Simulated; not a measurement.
# The substitutional impurity Cl_P in GaP (F-43m) at charge 0, part 2 of 2

How does the lattice of GaP (F-43m) respond to Cl_P at charge 0, and which states lie at the filling edge? The model is a cell of 54 host atoms with 1 P taken out and 1 Cl put in.

Plane-wave PAW DFT, r2SCAN and HSE06; relaxation and single points of a defect supercell.

So far: Set-up; Relaxing the atoms, r2SCAN.

## (3) Levels and charges at this geometry

Level of this step: plane-wave PAW DFT, r2SCAN; single point of a supercell; PAW set soft_1.

This run also reports how far each state near the gap is spread.

The input, q0.semi/input.yaml:

```yaml
crystal:
  checkpoint: "../q0.relax.run"
  host: checkpoint
basis:
  ecutwfc: 500
  xc_grid: 2
hamiltonian:
  xc: r2scan
  pseudopotentials: { kind: paw, paw: { folder: soft_1 } }
kpoints:
  mp_grid: { grid: [2, 2, 2], shift: [0.5, 0.5, 0.5] }
scf:
  occupations: { method: fixed }
  max_iter: 60
output:
  forces: true
  charged_corrections:
    epsilon: 10.68
    static_epsilon: 12.72
    defect_position: [0.583333, 0.583333, 0.25]
  eigenvalues: true
  eigenstates: { localisation: true }
checkpoint:
  read: "../q0.relax.run"
  write: "../q0.semi.run"
  compress: false
  write_wavefunctions: false
  write_every: 100000
```

Run with:

```sh
> dft run input.yaml --threads 32 --pin off --max-ram 84787MiB --backend cuda --events-out ev --progress --plain --runs-dir out --max-vram 78GiB
```

Numbers of over 12 decimals in the logs are rounded to 6 here.

Output:

```text
[...]
crystal.checkpoint: the structure is that of <dir>, a `relax` run, at its step 6: its result, under r2scan at a charge of 0 e; 54 atoms read, 0 with a starting moment; crystal.structure_sha256 for this input is
[...]
device memory: the entry about to start is reckoned to put 14.6 GiB on a device that reports 181.4 GiB free (of which the cap on the GPU budget leaves the run 78.0 GiB)
GPU FFT provider: cuFFT
GPU libraries: cuBLAS 13.8.1, cuFFT 12.4.0, cuSOLVER 12.3.2
GPU matrix products: emulated (plane waves: as basis.precision tells), large ones in fixed point in workspaces of 1.00 GiB
Crystal: 54 atoms, lattice volume = 1093.658 Å³
Basis set: ecut = 500 eV, 27725 PW (Γ), exchange–correlation on 180×180×180 points (8 copies of the dense FFT grid, shifted against one another)
Bands: 298, of which v1, the nominal top of the filled ones, is band 244 counted from 1 (243 counted from 0)
Symmetry: 1 space group operations
[...]
k-points: 4 of 8 (time reversal used)
[...]
Stability of the state it starts from, as read at its close in the unpolarized treatment: not read negative (Ritz values of 1 − χ₀K, real part plus size of imaginary part, from 0.99 to 1.2, by its mixing steps under no symmetry)
[...]
GPU buffer pool allocated for 729000 grid points (all kernels)
GPU transforms: local potential and band sums: pruned to the plane-wave sphere, on 90×90×90
[...]
SCF iter   1: F=—  HF=-123185.165257 eV  |Δ(HF+E_count)|=         —  Δρ=9.59e-7  dr2=1.08e-8  dr2_τ=1.46e-10  Hψ=2938
[...]
SCF iter   2: F=-123185.165257 eV  HF=-123185.165257 eV  |Δ(HF+E_count)|=   4.47e-9  Δρ=6.33e-7  dr2=4.91e-9  dr2_τ=5.07e-11  Hψ=3160
SCF 1 converged in 2 iterations: F = -123185.165257 eV  dr2 = 4.91e-9
[...]
SCF converged after 2 iterations
Free energy (F): -123185.165257 eV
[...]
Internal energy: -123185.165257 eV  (E = F + TS)
E sigma→0 (E₀):  -123185.165257 eV
Fermi energy:    8.703516 eV
[...]
--- Forces (eV/Å), atoms counted from 1 ---
  atom   1  Ga     0.01228154     0.01173928     0.00817801
  atom   2  P     -0.01178048    -0.00934648    -0.01380163
  [... 4 atoms left out ...]
  [... 48 more lines of this table ...]
  max |Σ_I F_I| component: 8.74e-4 eV/Å
--- Band table (eV) ---
[...]
```

The job ended after 2.8 s (1 × NVIDIA GB200 with 32 threads of Arm Neoverse V2, shared host; peak memory 2.1 GiB).

States next to the filling edge at the first k-point, on the run's own zero (eigenstates.tsv). The participation number counts the atoms that a state is spread over, of 54; bands count from 0.

| spin | band | energy (eV) | occupation | participation | largest share on | share |
| --- | --- | --- | --- | --- | --- | --- |
| both | 238 | 5.907 | 2.00 | 40.6 | P52 | 0.04 |
| both | 239 | 6.087 | 2.00 | 42.4 | P52 | 0.04 |
| both | 240 | 6.088 | 2.00 | 42.4 | P52 | 0.04 |
| both | 241 | 6.633 | 2.00 | 39.0 | P18 | 0.04 |
| both | 242 | 6.634 | 2.00 | 39.0 | P42 | 0.04 |
| both | 243 | 8.355 | 2.00 | 17.6 | Ga33 | 0.10 |
| both | 244 | 8.941 | 0.00 | 47.9 | P6 | 0.03 |
| both | 245 | 8.995 | 0.00 | 52.4 | Ga45 | 0.03 |
| both | 246 | 8.995 | 0.00 | 52.3 | Ga33 | 0.04 |
| both | 247 | 8.996 | 0.00 | 36.0 | Ga51 | 0.08 |
| both | 248 | 9.268 | 0.00 | 42.7 | Ga51 | 0.05 |

Under r2SCAN at the first k-point of a 2×2×2 shifted mesh, the highest filled state is spread over 18 of 54 atoms, and the lowest empty one, 0.59 eV above it, is spread over 48 of 54 atoms.

## (4) Single point on the relaxed structure, HSE06

Exact exchange opens the gap and lessens the self-interaction that spreads bound carriers; this run is a single point, since a relaxation would cost many times more. This run also reports how far each state near the gap is spread.

q0.hybm/input.yaml, as its differences from q0.semi/input.yaml of step 3:

```diff
@@ -4,6 +4,6 @@
 basis:
-  ecutwfc: 500
+  ecutwfc: 420
   xc_grid: 2
 hamiltonian:
-  xc: r2scan
+  xc: hse06
   pseudopotentials: { kind: paw, paw: { folder: soft_1 } }
@@ -23,4 +23,3 @@
 checkpoint:
-  read: "../q0.relax.run"
-  write: "../q0.semi.run"
+  write: "../q0.hybm.run"
   compress: false
```

Output:

```text
[...]
davidson cushion auto → on  (no smearing: the cushion is to keep the highest requested band from converging to the state above it; pin scf.eigensolver.cushion to override)
[...]
Crystal: 54 atoms, lattice volume = 1093.658 Å³
Basis set: ecut = 420 eV, 21331 PW (Γ), exchange–correlation on 160×160×160 points (8 copies of the dense FFT grid, shifted against one another)
Bands: 298, of which v1, the nominal top of the filled ones, is band 244 counted from 1 (243 counted from 0)
Symmetry: 1 space group operations
[...]
k-points: 4 of 8 (time reversal used)
[...]
SCF iter   1: F=—  HF=-122899.178177 eV  |Δ(HF+E_count)|=         —  Δρ=5.05e-2  dr2=5.31e1  Hψ=3719
[...]
SCF iter   2: F=—  HF=-122903.759103 eV  |Δ(HF+E_count)|=    4.58e0  Δρ=3.74e-2  dr2=7.58e1  Hψ=3797
[...]
SCF iter   8: F=-122917.782539 eV  HF=-122917.782539 eV  |Δ(HF+E_count)|=   4.42e-9  Δρ=2.70e-7  dr2=7.53e-9 sched 1.85e-12)  Hψ=3524
SCF 3 converged in 8 iterations: F = -122917.782539 eV  dr2 = 7.53e-9
[...]
hybrid outer 2: dexx = +2.716e-5 eV, tail = 6.18e-7 eV, Δε = 2.38e-3 eV (about 6.96e-5 eV left of the loop's levels), ΔF = 5.82e-3 eV/Å (tail 8.68e-4)
hybrid SCF converged: 2 outer / 16 inner (+13 warm-up), last move |dexx| = 2.72e-5 eV, tail = 6.18e-7 eV
Stability not checked: this state was not tested for a lower state beside it, because the functional holds exact exchange (a hybrid, or Hartree-Fock), whose exchange loop this test does not read (fock_operator; see scf.lower_state_search)
Free energy (F): -122917.782533 eV
[...]
Internal energy: -122917.782533 eV  (E = F + TS)
E sigma→0 (E₀):  -122917.782533 eV
Fermi energy:    8.767555 eV
[...]
--- Forces (eV/Å), atoms counted from 1 ---
  atom   1  Ga     0.01159903     0.01103317     0.00302186
  atom   2  P     -0.00628213    -0.00385446    -0.00796469
  [... 4 atoms left out ...]
  [... 48 more lines of this table ...]
  max |Σ_I F_I| component: 6.69e-5 eV/Å
--- Band table (eV) ---
[...]
```

Elapsed: 27 s, on 1 × NVIDIA GB200 with 32 threads; peak memory 4.1 GiB.

In the SCF lines HF is the Harris–Foulkes energy and dr2 the Hartree energy of the density residual, in eV; the loop may stop once dr2 is under the threshold and the program's other checks hold. Hψ counts applications of the Hamiltonian.

Under HSE06 at a 2×2×2 shifted mesh the largest force component on this structure is 0.04 eV/Å.

Under HSE06 at the first k-point of a 2×2×2 shifted mesh, the highest filled state is spread over 17 of 54 atoms, and the lowest empty one, 0.74 eV above it, is spread over 49 of 54 atoms.

## (5) Summary of results

| Quantity | Value |
| --- | --- |
| charge | 0 |
| total moment | none, the run has no spin polarisation |
| energy gained in the first finished relaxation of this state as set up | 1.70 eV, from the randomly displaced start |
| largest displacement from the ideal sites (r2SCAN) | 0.28 Å |
| neighbours of Cl26 (r2SCAN) | Ga 2.61, Ga 2.61, Ga 2.61, Ga 2.64, P 3.86, P 3.86, P 3.86, P 3.87, P 3.87, P 3.87, P 3.87, P 3.87, P 3.87, P 3.87 Å |
| move of Cl26 off its site | 0.00 Å |
| highest filled state at the first k-point (r2SCAN, 2×2×2 shifted mesh) | spread over 18 of 54 atoms |
| lowest empty state at the first k-point (r2SCAN, 2×2×2 shifted mesh) | 0.59 eV above it, spread over 48 of 54 atoms |
| highest filled state at the first k-point (HSE06, 2×2×2 shifted mesh) | spread over 17 of 54 atoms |
| lowest empty state at the first k-point (HSE06, 2×2×2 shifted mesh) | 0.74 eV above it, spread over 49 of 54 atoms |

What this shows: At charge 0 the cell relaxes by 1.70 eV from its start (a figure that depends in part on that start) in its first finished relaxation; after the last one (r2SCAN) atoms stand up to 0.28 Å from the ideal sites; at the first k-point (r2SCAN, 2×2×2 shifted mesh) the highest filled state is spread over 18 of 54 atoms and the lowest empty one lies 0.59 eV above it. place-levels (HSE06) holds charge 0 at 0 μB, and puts (+1/0) at 2.00 eV and (0/−1) at 2.38 eV (with band filling) above the valence top, with a gap of 2.29 eV. The energy fell by 1.702 eV from the randomly displaced start; against the sites as typed, Ga51 ends farthest off, by 0.28 Å, once the mean shift is taken out. Keep in mind (r2SCAN results): r2SCAN makes the gap too small and tends to spread out bound carriers.

[Logs are printed without paths, hosts, clocks, repeated set-up lines and the standing remarks that a program may print on its own settings, such as how far it seeks lower states.]

[Hosts, paths, dates, database ids (printed as entryN), source tags and the programs' standing remarks are cut or masked in the printed files.]

[A defect's name tells the site on which it was built; relaxed atoms can leave that site.]

[For some hosts the program warned that the k-mesh of the response run may be too coarse for force constants and the static dielectric constant; such warnings are not shown here.]
